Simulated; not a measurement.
# KNiF3: which magnetic order is lowest

A self-consistent run ends on one state, which hangs on the start. Several orders of KNiF3 are therefore started and their energies compared.

Calculated with an electronic-structure code; PBE with U = 6 eV on Ni d; plane-wave spin-polarised DFT, collinear, PAW, self-consistent single point; PAW set soft_1.

The database entry behind the starting cell differs from later determinations by our own check (about 0.35 % short), so it need not match the best structure at ambient conditions.

## 1. The starting structure

It takes space group Pm-3m (No. 221, cubic). The conventional cell has a = 4.000 Å, b = 4.000 Å, c = 4.000 Å, α = 90.00°, β = 90.00°, γ = 90.00°. Nearest to K lie 12 F at 2.83 Å. Nearest to Ni lie 6 F at 2.00 Å. Nearest to F lie 2 Ni at 2.00 Å and 4 K at 2.83 Å. Farther neighbours and most contacts between anions are not listed.

Structure file:

```cif
data_structure
_symmetry_space_group_name_H-M 'Pm-3m'
_symmetry_Int_Tables_number 221
_cell_length_a 4.0000
_cell_length_b 4.0000
_cell_length_c 4.0000
_cell_angle_alpha 90.000
_cell_angle_beta 90.000
_cell_angle_gamma 90.000
_cell_volume 64.00
loop_
_atom_site_label
_atom_site_type_symbol
_atom_site_symmetry_multiplicity
_atom_site_Wyckoff_symbol
_atom_site_fract_x
_atom_site_fract_y
_atom_site_fract_z
_atom_site_occupancy
K1 K 1 a 0.00000 0.00000 0.00000 1
Ni1 Ni 1 b 0.50000 0.50000 0.50000 1
F1 F 3 c 0.50000 0.50000 0.00000 1
```

## 2. Run 1 (ferro +)

A self-consistent run from these starting moments shows which magnetic state they lead to.

All moments start parallel, the simplest order.

Contents of input.yaml:

```yaml
crystal:
  lattice:
    - [4.0, 0.0, 0.0]
    - [0.0, 4.0, 0.0]
    - [0.0, 0.0, 4.0]
  atoms:
    - { symbol: K, position: [0.0, 0.0, 0.0] }
    - { symbol: Ni, position: [0.5, 0.5, 0.5], spin: 2.0 }
    - { symbol: F, position: [0.5, 0.5, 0.0] }
    - { symbol: F, position: [0.0, 0.5, 0.5] }
    - { symbol: F, position: [0.5, 0.0, 0.5] }
magnetization:
  spin_polarized: true
kpoints:
  mp_grid: { grid: [6, 6, 6] }
hamiltonian:
  xc: pbe
  hubbard:
    sites: [{ species: Ni, l: d, u_eff: 6.0 }]
    projectors: ortho-atomic
  pseudopotentials: { kind: paw, paw: { folder: soft_1 } }
scf:
  occupations: { method: fermi_dirac, width: 0.05 }
checkpoint:
  write: ground.run
  compress: false
  write_wavefunctions: false
  write_every: 100000
```

Run with:

```
> dft run input.yaml --threads 4 --pin off --max-ram 8192MiB --backend cpu --events-out ev --progress --plain --runs-dir out
```

Numbers of over 12 decimals in the logs are rounded to 6 here.

The log of the run:

```text
Engine: dft, x86_64-unknown-linux-gnu
Pseudopotentials: kind: paw
Pseudopotential: K, paw, valence charge 9, recommended cutoff 420 eV (normal), soft_1/K.paw
Pseudopotential: Ni, paw, valence charge 18, recommended cutoff 420 eV (normal), soft_1/Ni.paw
Pseudopotential: F, paw, valence charge 7, recommended cutoff 420 eV (normal), soft_1/F.paw
Functional definition: PBE
  parameter kappa = 0.804
  parameter beta = 0.066725
  exchange = pbe_x(kappa = kappa, mu = beta*pi^2/3)
  correlation = pbe_c(beta = beta)
Crystal: 5 atoms, lattice volume = 64.000 Å³
Basis set: ecut = 420 eV, 1237 PW (Γ)
Bands: 30, of which v1, the nominal top of the filled ones, is band 24 counted from 1 (23 counted from 0)
Symmetry: 48 space group operations
Space group: Pm-3m (ITA 221), of the structure as read, at distance tolerance 4.0e-5 Å
Magnetic group: BNS 221.92 (UNI 1594), of the structure as read, at distance tolerance 4.0e-5 Å
k-points: 20 of 216
Non-local potential: K, projectors of the file, l = 0: 3, l = 1: 2, l = 2: 2
Non-local potential: Ni, projectors of the file, l = 0: 3, l = 1: 2, l = 2: 3, l = 3: 1
Non-local potential: F, projectors of the file, l = 0: 2, l = 1: 2, l = 2: 1
PAW form: soft (Blöchl's): semilocal exchange-correlation on the pseudo side does not see the compensation charge
PAW one-centre angular grid: K, 110 points (default); XC on 64 Gauss nodes
PAW one-centre angular grid: Ni, 590 points (default); XC on 64 Gauss nodes
PAW one-centre angular grid: F, 110 points (default); XC on 64 Gauss nodes
Initial density: superposition of atomic densities (chi_scale 0.1, normalization cell, long waves kept (reshape's long-wave potential 0.00 eV rms))
Starting moments: Σ|m| = 2 μB on 1 of 5 sites
Initial wavefunctions: pseudopotential atomic-orbital guess
Functional: x = pbe(κ = 0.804, μ = 0.219515), c = pbe(β = 0.066725)
SCF iter   1: F=—  HF=-9821.496064 eV  |F-HF|=—  |Δ(HF+E_count)|=         —  Δρ=3.37e-1 (↑1.42e-1 ↓3.37e-1)  dr2=1.05e2  dr2_m=7.76e0  M=0.319 μB ∫|m|=0.330 μB  β_m=0.30  ethr=3.10e-3  ⟨swp⟩=6.7  Hψ=5267  notcnv=0
preconditioner: auto → Kerker (q_TF=auto, 2.601 Å⁻¹)  [metal: Δε(μ)=0.029 eV  Ē_g=15.503 eV  σ=0.050 eV  W_gap=0.14  n_scr=18 (ndim 8)  ℏωp=28.6 eV  f_vac=0.014  D(μ)=5.83/eV (n_scr^D=80)]
spin=Collinear: Kerker preconditioning applied to the charge; magnetization (m = ρ↑ − ρ↓) channel mixes plain (no charge-response kernel on spin).
SCF iter   2: F=—  HF=-9802.611928 eV  |F-HF|=—  |Δ(HF+E_count)|=    1.89e1  Δρ=5.94e-2 (↑3.92e-2 ↓5.94e-2)  dr2=4.36e0  dr2_m=3.70e-1  M=1.128 μB ∫|m|=1.134 μB  β_m=0.30  ethr=3.10e-3  ⟨swp⟩=3.6  Hψ=3308  notcnv=0  defer=40
SCF iter   3: F=—  HF=-9802.080612 eV  |F-HF|=—  |Δ(HF+E_count)|=   5.31e-1  Δρ=4.67e-2 (↑2.95e-2 ↓4.67e-2)  dr2=1.25e0  dr2_m=3.85e-1  M=1.743 μB ∫|m|=1.752 μB  β_m=1.00  ethr=3.10e-3  ⟨swp⟩=2.6  Hψ=2345  notcnv=0  defer=45
SCF iter   4: F=—  HF=-9802.725912 eV  |F-HF|=—  |Δ(HF+E_count)|=   6.45e-1  Δρ=2.28e-2 (↑1.93e-2 ↓2.28e-2)  dr2=2.75e-1  dr2_m=1.99e-1  M=2.000 μB ∫|m|=2.020 μB  β_m=1.00  ethr=2.60e-3  ⟨swp⟩=3.0  Hψ=2593  notcnv=0  defer=45
SCF iter   5: F=—  HF=-9803.470280 eV  |F-HF|=—  |Δ(HF+E_count)|=   7.44e-1  Δρ=1.51e-2 (↑6.42e-3 ↓1.51e-2)  dr2=2.37e-1  dr2_m=1.98e-2  M=2.000 μB ∫|m|=2.028 μB  β_m=1.00  ethr=5.74e-4  ⟨swp⟩=3.1  Hψ=2678  notcnv=0  defer=46
SCF iter   6: F=—  HF=-9803.844874 eV  |F-HF|=—  |Δ(HF+E_count)|=   3.75e-1  Δρ=7.66e-3 (↑5.73e-3 ↓7.66e-3)  dr2=1.24e-1  dr2_m=1.66e-3  M=2.000 μB ∫|m|=2.027 μB  β_m=0.30  ethr=4.93e-4  ⟨swp⟩=3.0  Hψ=2151  notcnv=0  defer=51
Mixer restart at iter 6: flushing history
spin-set hold released at iteration 6 (site moments contracting): the magnetisation degrees of freedom join the quasi-Newton model from the next iteration; the mixer history was flushed
SCF iter   7: F=—  HF=-9804.081838 eV  |F-HF|=—  |Δ(HF+E_count)|=   2.37e-1  Δρ=5.37e-3 (↑2.95e-3 ↓5.37e-3)  dr2=6.81e-2  dr2_m=3.15e-3  M=2.000 μB ∫|m|=2.027 μB  β_m=0.65  ethr=2.59e-4  ⟨swp⟩=2.0  Hψ=1805  notcnv=0  defer=54
SCF iter   8: F=—  HF=-9804.356213 eV  |F-HF|=—  |Δ(HF+E_count)|=   2.74e-1  Δρ=5.06e-3 (↑2.42e-3 ↓5.06e-3)  dr2=3.99e-2  dr2_m=1.87e-3  M=2.000 μB ∫|m|=2.026 μB  β_m=0.61  ethr=1.42e-4  ⟨swp⟩=2.7  Hψ=2616  notcnv=0  defer=57
SCF iter   9: F=—  HF=-9804.344098 eV  |F-HF|=—  |Δ(HF+E_count)|=   1.21e-2  Δρ=1.91e-3 (↑1.91e-3 ↓1.38e-3)  dr2=1.11e-2  dr2_m=3.26e-4  M=2.000 μB ∫|m|=2.024 μB  β_m=0.80  ethr=8.32e-5  ⟨swp⟩=2.4  Hψ=2381  notcnv=0  defer=59
[...]
SCF iter  13: F=—  HF=-9804.339734 eV  |F-HF|=—  |Δ(HF+E_count)|=   1.76e-5  Δρ=5.52e-5 (↑4.83e-5 ↓5.52e-5)  dr2=4.77e-6  dr2_m=1.82e-8  M=2.000 μB ∫|m|=2.023 μB  β_m=0.98  ethr=6.25e-8  ⟨swp⟩=2.0  Hψ=1674  notcnv=0  defer=57
SCF iter  14: F=—  HF=-9804.339736 eV  |F-HF|=—  |Δ(HF+E_count)|=   2.11e-6  Δρ=1.12e-5 (↑8.11e-6 ↓1.12e-5)  dr2=1.49e-7  dr2_m=3.20e-9  M=2.000 μB ∫|m|=2.023 μB  β_m=0.99  ethr=9.95e-9  ⟨swp⟩=2.0  Hψ=2077  notcnv=0  defer=57
iter 15 met the thresholds in force, and the SCF goes on: an eigenvalue changes by 0.27 meV, over its tolerance of 0.06 meV (output.eigenvalues, Limitations)
SCF iter  15: F=-9804.339736 eV  HF=-9804.339736 eV  |F-HF|=4.78e-8  |Δ(HF+E_count)|=   3.05e-7  Δρ=2.42e-6 (↑2.42e-6 ↓2.24e-6)  dr2=1.37e-8  dr2_m=9.78e-11  M=2.000 μB ∫|m|=2.023 μB  β_m=0.99  ethr=2.08e-10  ⟨swp⟩=2.4  Hψ=2410  notcnv=0
iter 16 met the thresholds in force, and the SCF goes on: an eigenvalue changes by 0.23 meV, over its tolerance of 0.07 meV (output.eigenvalues, Limitations)
SCF iter  16: F=-9804.339736 eV  HF=-9804.339736 eV  |F-HF|=2.95e-10  |Δ(HF+E_count)|=   5.38e-8  Δρ=1.41e-6 (↑1.05e-6 ↓1.41e-6)  dr2=2.63e-9  dr2_m=5.96e-11  M=2.000 μB ∫|m|=2.023 μB  β_m=1.00  ethr=2.85e-11  ⟨swp⟩=1.0  Hψ=3268  notcnv=0
Mixer restart at iter 16: flushing history
SCF iter  17: F=-9804.339736 eV  HF=-9804.339736 eV  |F-HF|=1.30e-8  |Δ(HF+E_count)|=   5.53e-9  Δρ=2.91e-6 (↑2.63e-6 ↓2.91e-6)  dr2=1.09e-8  dr2_m=3.98e-11  M=2.000 μB ∫|m|=2.023 μB  ethr=5.48e-12  ⟨swp⟩=1.0  Hψ=3467  notcnv=0
SCF 1 converged in 17 iterations: F = -9804.339736 eV  dr2 = 1.09e-8
  greatest PAW one-centre occupation: 1.002 electrons in one spin orbital (limit 2), on the Ni atom at site 1 (counted from 0), in its partial waves of l = 1
Symmetry: 8 space group operations
k-points: 44 of 216
Initial density: read from a saved state, or passed on in memory by an earlier SCF of this step, an earlier step, the calling program or the single point that the run made first
Starting moments: Σ|m| = 2 μB on 1 of 5 sites; this step starts from the density that it was given
Initial wavefunctions: those read from a saved state, or passed on in memory by an earlier step or the calling program
iter 1 solved again at ethr=2.27e-11 eV; its pass at ethr=2.08e-6 eV (dr2=1.09e-8 eV) is discarded
SCF iter   1: F=—  HF=-9804.339736 eV  |F-HF|=—  |Δ(HF+E_count)|=         —  Δρ=2.91e-6 (↑2.62e-6 ↓2.91e-6)  dr2=1.09e-8  dr2_m=3.97e-11  M=2.000 μB ∫|m|=2.023 μB  ethr=2.27e-11  ⟨swp⟩=1.0  Hψ=13164  notcnv=0
preconditioner: auto → Resta (q_TF=auto, 2.601 Å⁻¹)  ε∞=3.9  [insulator: Δε(μ)=4.015 eV  Ē_g=17.241 eV  σ=0.050 eV  W_gap=1.00  n_scr=18 (ndim 8)  ℏωp=29.4 eV  f_vac=0.055  D(μ)=0.00/eV (n_scr^D=0)  ε∞_Penn≈3.9]
spin=Collinear: Resta preconditioning applied to the charge; magnetization (m = ρ↑ − ρ↓) channel mixes plain (no charge-response kernel on spin).
an SCF along what the orbitals of the run's state read of its open shells (or to have them read: on a GPU, or by another smearing), with 40 of the crystal's symmetry operations given up (44 k-points in place of 20), reached no lower state that the run goes on to. This is no proof of a minimum
SCF converged after 17 iterations
an eigenvalue changed by more than its tolerance at an iteration that met the thresholds in force, so the SCF went on 2 times, its first undamped step at iteration 16: the last check found none over its tolerance
Magnetization: 2.0000 μB (25.0000 up, 23.0000 down)
Absolute magnetization: 2.0174 μB (∫|ρ↑−ρ↓|, with the PAW one-centre terms)
Spin contamination: 0.0013 ħ² per cell (⟨S²⟩ above its minimum at these occupations)
Per-site moments (μB) at R_I (Å): [(-0.000412701, 1.166726), (1.764640, 0.825000), (0.048570, 0.825000), (0.048570, 0.825000), (0.048570, 0.825000)]
Free energy (F): -9804.339736 eV
Harris-Foulkes:  -9804.339736 eV  (|F-HF|=1.30e-8)
Internal energy: -9804.339736 eV  (E = F + TS)
E sigma→0 (E₀):  -9804.339736 eV
Fermi energy:    7.206141 eV
--- Per-component energies (eV) ---
  E_band       = -654.907073
  E_kinetic    = 1178.563892
  E_local      = -6463.073791  (includes V_loc(G=0)·N_el)
  E_nonlocal   = 163.198165
  E_hartree    = 2969.094746
  E_xc         = -477.416327
  E_vxc        = -604.658550  (∫ρ·V_xc dr)
  E_hubbard    = 0.599498  (on-site DFT+U / exact-exchange correction)
  E_vhub       = -23.405699  (the Hubbard potential's part of the band-sum identity)
  E_paw        = -3053.419921  (= ΣΔE_a)
  E_vpaw       = -843.717198  (= ΣTr[D̂ρ^β])
  E_aug_tail   = 0.003078  (compensation charges beyond the density's cutoff)
  E_ewald      = -4121.889077
  E_smearing   = -0.000000  (= −TS)
  E_closure    = -0.000000  (closes the sum)
  Σ components = -9804.339736   (vs F -9804.339736, Δ=0.00e0)
Occupation matrices written to <dir>
```

Elapsed: 2.5 s, on 4 threads of INTEL XEON PLATINUM 8581C at 2.10GHz (Emerald Rapids), shared host; peak memory 0.63 GiB; 8.6 s of CPU time.

The column dr2 measures how far the density is from self-consistency, as an energy; F and HF (Harris–Foulkes) agree once it is small.

Site moment by atom:

```tsv
atom	site moment (μB)
K1	0.00
Ni2	1.76
F3	0.05
F4	0.05
F5	0.05
```

The run ends ferromagnetic, with moments up to 1.76 μB.

## 3. Order 2, typed as antiferro q=(0,1/2,1/2) +−

Wavevectors q are in fractions of the reciprocal vectors of the first cell as typed.

Opposed moments come next; the k mesh has the same density, so that energies compare.

To compare like with like, the orbital state of the lowest run so far is carried over.

The cell is doubled to 10 atoms to hold this order.

Contents of input.yaml:

```yaml
crystal:
  lattice:
    - [4.0, 0.0, 0.0]
    - [0.0, 8.0, 0.0]
    - [0.0, 4.0, 4.0]
  atoms:
    - { symbol: K, position: [0.0, 0.0, 0.0] }
    - { symbol: K, position: [0.0, 0.5, 0.0] }
    - { symbol: Ni, position: [0.5, 0.0, 0.5], spin: 2.0 }
    - { symbol: Ni, position: [0.5, 0.5, 0.5], spin: -2.0 }
    - { symbol: F, position: [0.5, 0.25, 0.0] }
    - { symbol: F, position: [0.5, 0.75, 0.0] }
    - { symbol: F, position: [0.0, 0.0, 0.5] }
    - { symbol: F, position: [0.0, 0.5, 0.5] }
    - { symbol: F, position: [0.5, 0.75, 0.5] }
    - { symbol: F, position: [0.5, 0.25, 0.5] }
magnetization:
  spin_polarized: true
kpoints:
  mp_grid: { grid: [6, 3, 6] }
hamiltonian:
  xc: pbe
  hubbard:
    occupation_matrices:
      a1_more:
        matrix:
          - [0.9976, 0.0, 0.0, 0.0, 0.0]
          - [0.0, 0.998, 0.0, 0.0, 0.0]
          - [0.0, 0.0, 0.998, 0.0, 0.0]
          - [0.0, 0.0, 0.0, 0.9976, 0.0]
          - [0.0, 0.0, 0.0, 0.0, 0.998]
      a1_less:
        matrix:
          - [0.106, 0.0, 0.0, 0.0, 0.0]
          - [0.0, 0.998, 0.0, 0.0, 0.0]
          - [0.0, 0.0, 0.998, 0.0, 0.0]
          - [0.0, 0.0, 0.0, 0.106, 0.0]
          - [0.0, 0.0, 0.0, 0.0, 0.998]
    sites:
      - { site: 2, l: d, u_eff: 6.0, starting_ns: [{ spin: up, occupation_matrix: a1_more }, { spin: down, occupation_matrix: a1_less }] }
      - { site: 3, l: d, u_eff: 6.0, starting_ns: [{ spin: up, occupation_matrix: a1_less }, { spin: down, occupation_matrix: a1_more }] }
    projectors: ortho-atomic
  pseudopotentials: { kind: paw, paw: { folder: soft_1 } }
scf:
  occupations: { method: fermi_dirac, width: 0.05 }
  lower_state_search: "off"
checkpoint:
  write: ground.run
  compress: false
  write_wavefunctions: false
  write_every: 100000
```

The log of the run:

```text
[...]
Crystal: 10 atoms, lattice volume = 128.000 Å³
Basis set: ecut = 420 eV, 2497 PW (Γ)
Bands: 60, of which v1, the nominal top of the filled ones, is band 48 counted from 1 (47 counted from 0)
Symmetry: 16 space group operations
[...]
k-points: 24 of 108
[...]
Starting moments: Σ|m| = 4 μB on 2 of 10 sites
Starting magnetic order: antiferromagnet; a translation exchanges its spin sublattices: spin-degenerate at every k-point
[...]
SCF iter   1: F=—  HF=-19638.429181 eV  |F-HF|=—  |Δ(HF+E_count)|=         —  Δρ=2.53e-1 (↑2.53e-1 ↓2.53e-1)  dr2=2.01e2  dr2_m=1.45e1  M=0.000 μB ∫|m|=0.426 μB  β_m=0.30  ethr=3.10e-3  ⟨swp⟩=7.5  Hψ=6031  notcnv=0  defer=17
[...]
SCF iter  13: F=-19608.768745 eV  HF=-19608.768745 eV  |F-HF|=5.80e-9  |Δ(HF+E_count)|=   1.55e-8  Δρ=1.69e-6 (↑1.69e-6 ↓1.69e-6)  dr2=1.05e-8  dr2_m=6.43e-11  M=0.000 μB ∫|m|=3.882 μB  ethr=1.04e-10  ⟨swp⟩=3.0  Hψ=2914  notcnv=0
SCF 1 converged in 13 iterations: F = -19608.768745 eV  dr2 = 1.05e-8
[...]
SCF converged after 13 iterations
Magnetization: 0.0000 μB (48.0000 up, 48.0000 down)
Absolute magnetization: 3.8723 μB (∫|ρ↑−ρ↓|, with the PAW one-centre terms)
[...]
Per-site moments (μB) at R_I (Å): [(-2.2739226802818253e-16, 1.166726), (2.729016806880412e-16, 1.166726), (1.740555, 0.825000), (-1.740555, 0.825000), (-1.3908974311944253e-17, 0.825000), (3.09494578387743e-17, 0.825000), (0.044314, 0.825000), (-0.044314, 0.825000), (-9.736218177976187e-17, 0.825000), (4.0968176820175317e-16, 0.825000)]
Free energy (F): -19608.768745 eV
[...]
Internal energy: -19608.768745 eV  (E = F + TS)
E sigma→0 (E₀):  -19608.768745 eV
Fermi energy:    7.003315 eV
[...]
--- Specified on-site occupations, and those of the state reported ---
  electrons in the specified blocks: 16.3904 specified, 16.4345 found
  site 2 (l=d) ↓: largest change of an orbital's occupation 0.0144; electrons 3.2060 specified, 3.2264 found; spectral distance 0.0150
  site 3 (l=d) ↑: largest change of an orbital's occupation 0.0144; electrons 3.2060 specified, 3.2264 found; spectral distance 0.0150
[...]
Occupation matrices written to <dir>
```

Run time: 2.8 s. Hardware: 4 threads; peak memory 0.72 GiB.

Site moment by atom:

```tsv
atom	site moment (μB)
K1	0.00
K2	0.00
Ni3	1.74
Ni4	-1.74
F5	0.00
F6	0.00
F7	0.04
F8	-0.04
F9	0.00
F10	0.00
```

The run ends antiferromagnetic, with moments up to 1.74 μB, 8.93 meV an atom below the first run in free energy.

## 4. Start 3: antiferro q=(1/2,1/2,1/2) +−

The density is converged from the given moments; the state reached depends on that start.

The shells start from the occupation matrices of the lowest run so far, in the hope that the orders share one orbital state.

The cell is doubled to 10 atoms to hold this order.

This run holds the same structure in another cell (a 4.000 → 8.000 Å, b 8.000 → 5.657 Å, α 45.0 → 60.0°, β 90.0 → 45.0°, γ 90.0 → 45.0°).

Contents of input.yaml:

```yaml
crystal:
  lattice:
    - [8.0, 0.0, 0.0]
    - [4.0, 4.0, 0.0]
    - [4.0, 0.0, 4.0]
  atoms:
    - { symbol: K, position: [0.0, 0.0, 0.0] }
    - { symbol: K, position: [0.5, 0.0, 0.0] }
    - { symbol: Ni, position: [0.75, 0.5, 0.5], spin: 2.0 }
    - { symbol: Ni, position: [0.25, 0.5, 0.5], spin: -2.0 }
    - { symbol: F, position: [0.0, 0.5, 0.0] }
    - { symbol: F, position: [0.5, 0.5, 0.0] }
    - { symbol: F, position: [0.5, 0.5, 0.5] }
    - { symbol: F, position: [0.0, 0.5, 0.5] }
    - { symbol: F, position: [0.0, 0.0, 0.5] }
    - { symbol: F, position: [0.5, 0.0, 0.5] }
magnetization:
  spin_polarized: true
kpoints:
  mp_grid: { grid: [3, 6, 6] }
hamiltonian:
  xc: pbe
  hubbard:
    occupation_matrices:
      a1_more:
        matrix:
          - [0.9961, 0.0, 0.0, -0.0004, 0.0]
          - [0.0, 0.998, 0.0, 0.0, 0.0]
          - [0.0, 0.0, 0.998, 0.0, 0.0]
          - [-0.0004, 0.0, 0.0, 0.9966, 0.0]
          - [0.0, 0.0, 0.0, 0.0, 0.998]
      a1_less:
        matrix:
          - [0.1178, 0.0, 0.0, 0.0046, 0.0]
          - [0.0, 0.998, 0.0, 0.0, 0.0]
          - [0.0, 0.0, 0.998, 0.0, 0.0]
          - [0.0046, 0.0, 0.0, 0.1125, 0.0]
          - [0.0, 0.0, 0.0, 0.0, 0.998]
    sites:
      - { site: 2, l: d, u_eff: 6.0, starting_ns: [{ spin: up, occupation_matrix: a1_more }, { spin: down, occupation_matrix: a1_less }] }
      - { site: 3, l: d, u_eff: 6.0, starting_ns: [{ spin: up, occupation_matrix: a1_less }, { spin: down, occupation_matrix: a1_more }] }
    projectors: ortho-atomic
  pseudopotentials: { kind: paw, paw: { folder: soft_1 } }
scf:
  occupations: { method: fermi_dirac, width: 0.05 }
  lower_state_search: "off"
checkpoint:
  write: ground.run
  compress: false
  write_wavefunctions: false
  write_every: 100000
```

The log of the run:

```text
[...]
Free energy (F): -19608.808608 eV
[...]
Internal energy: -19608.808608 eV  (E = F + TS)
E sigma→0 (E₀):  -19608.808608 eV
Fermi energy:    6.854720 eV
[...]
--- Specified on-site occupations, and those of the state reported ---
  electrons in the specified blocks: 16.4220 specified, 16.4488 found
[...]
Occupation matrices written to <dir>
[key lines of the parts left out:]
SCF converged after 14 iterations
Magnetization: 0.0000 μB (48.0000 up, 48.0000 down)
```

Wall time 4.3 s (4 threads); peak memory 0.83 GiB.

Site moment by atom:

```tsv
atom	site moment (μB)
K1	0.00
K2	0.00
Ni3	1.73
Ni4	-1.73
F5	0.00
F6	0.00
F7	0.00
F8	0.00
F9	0.00
F10	0.00
```

The run ends antiferromagnetic, with moments up to 1.73 μB, 12.9 meV an atom below the first run in free energy.

(Part 1 of 2 ends here.)

[Logs and program files are shortened in this print: banners, set-up blocks, solver, clock and traceback lines can be left out without a mark of their own.]

[Logs are printed without paths, hosts, clocks, repeated set-up lines and the standing remarks that a program may print on its own settings, such as how far it seeks lower states.]

[Hosts, paths, dates, database ids (printed as entryN), source tags and the programs' standing remarks are cut or masked in the printed files.]

[Where a cell is said to come from a database of computed structures, the database is the Materials Project.]
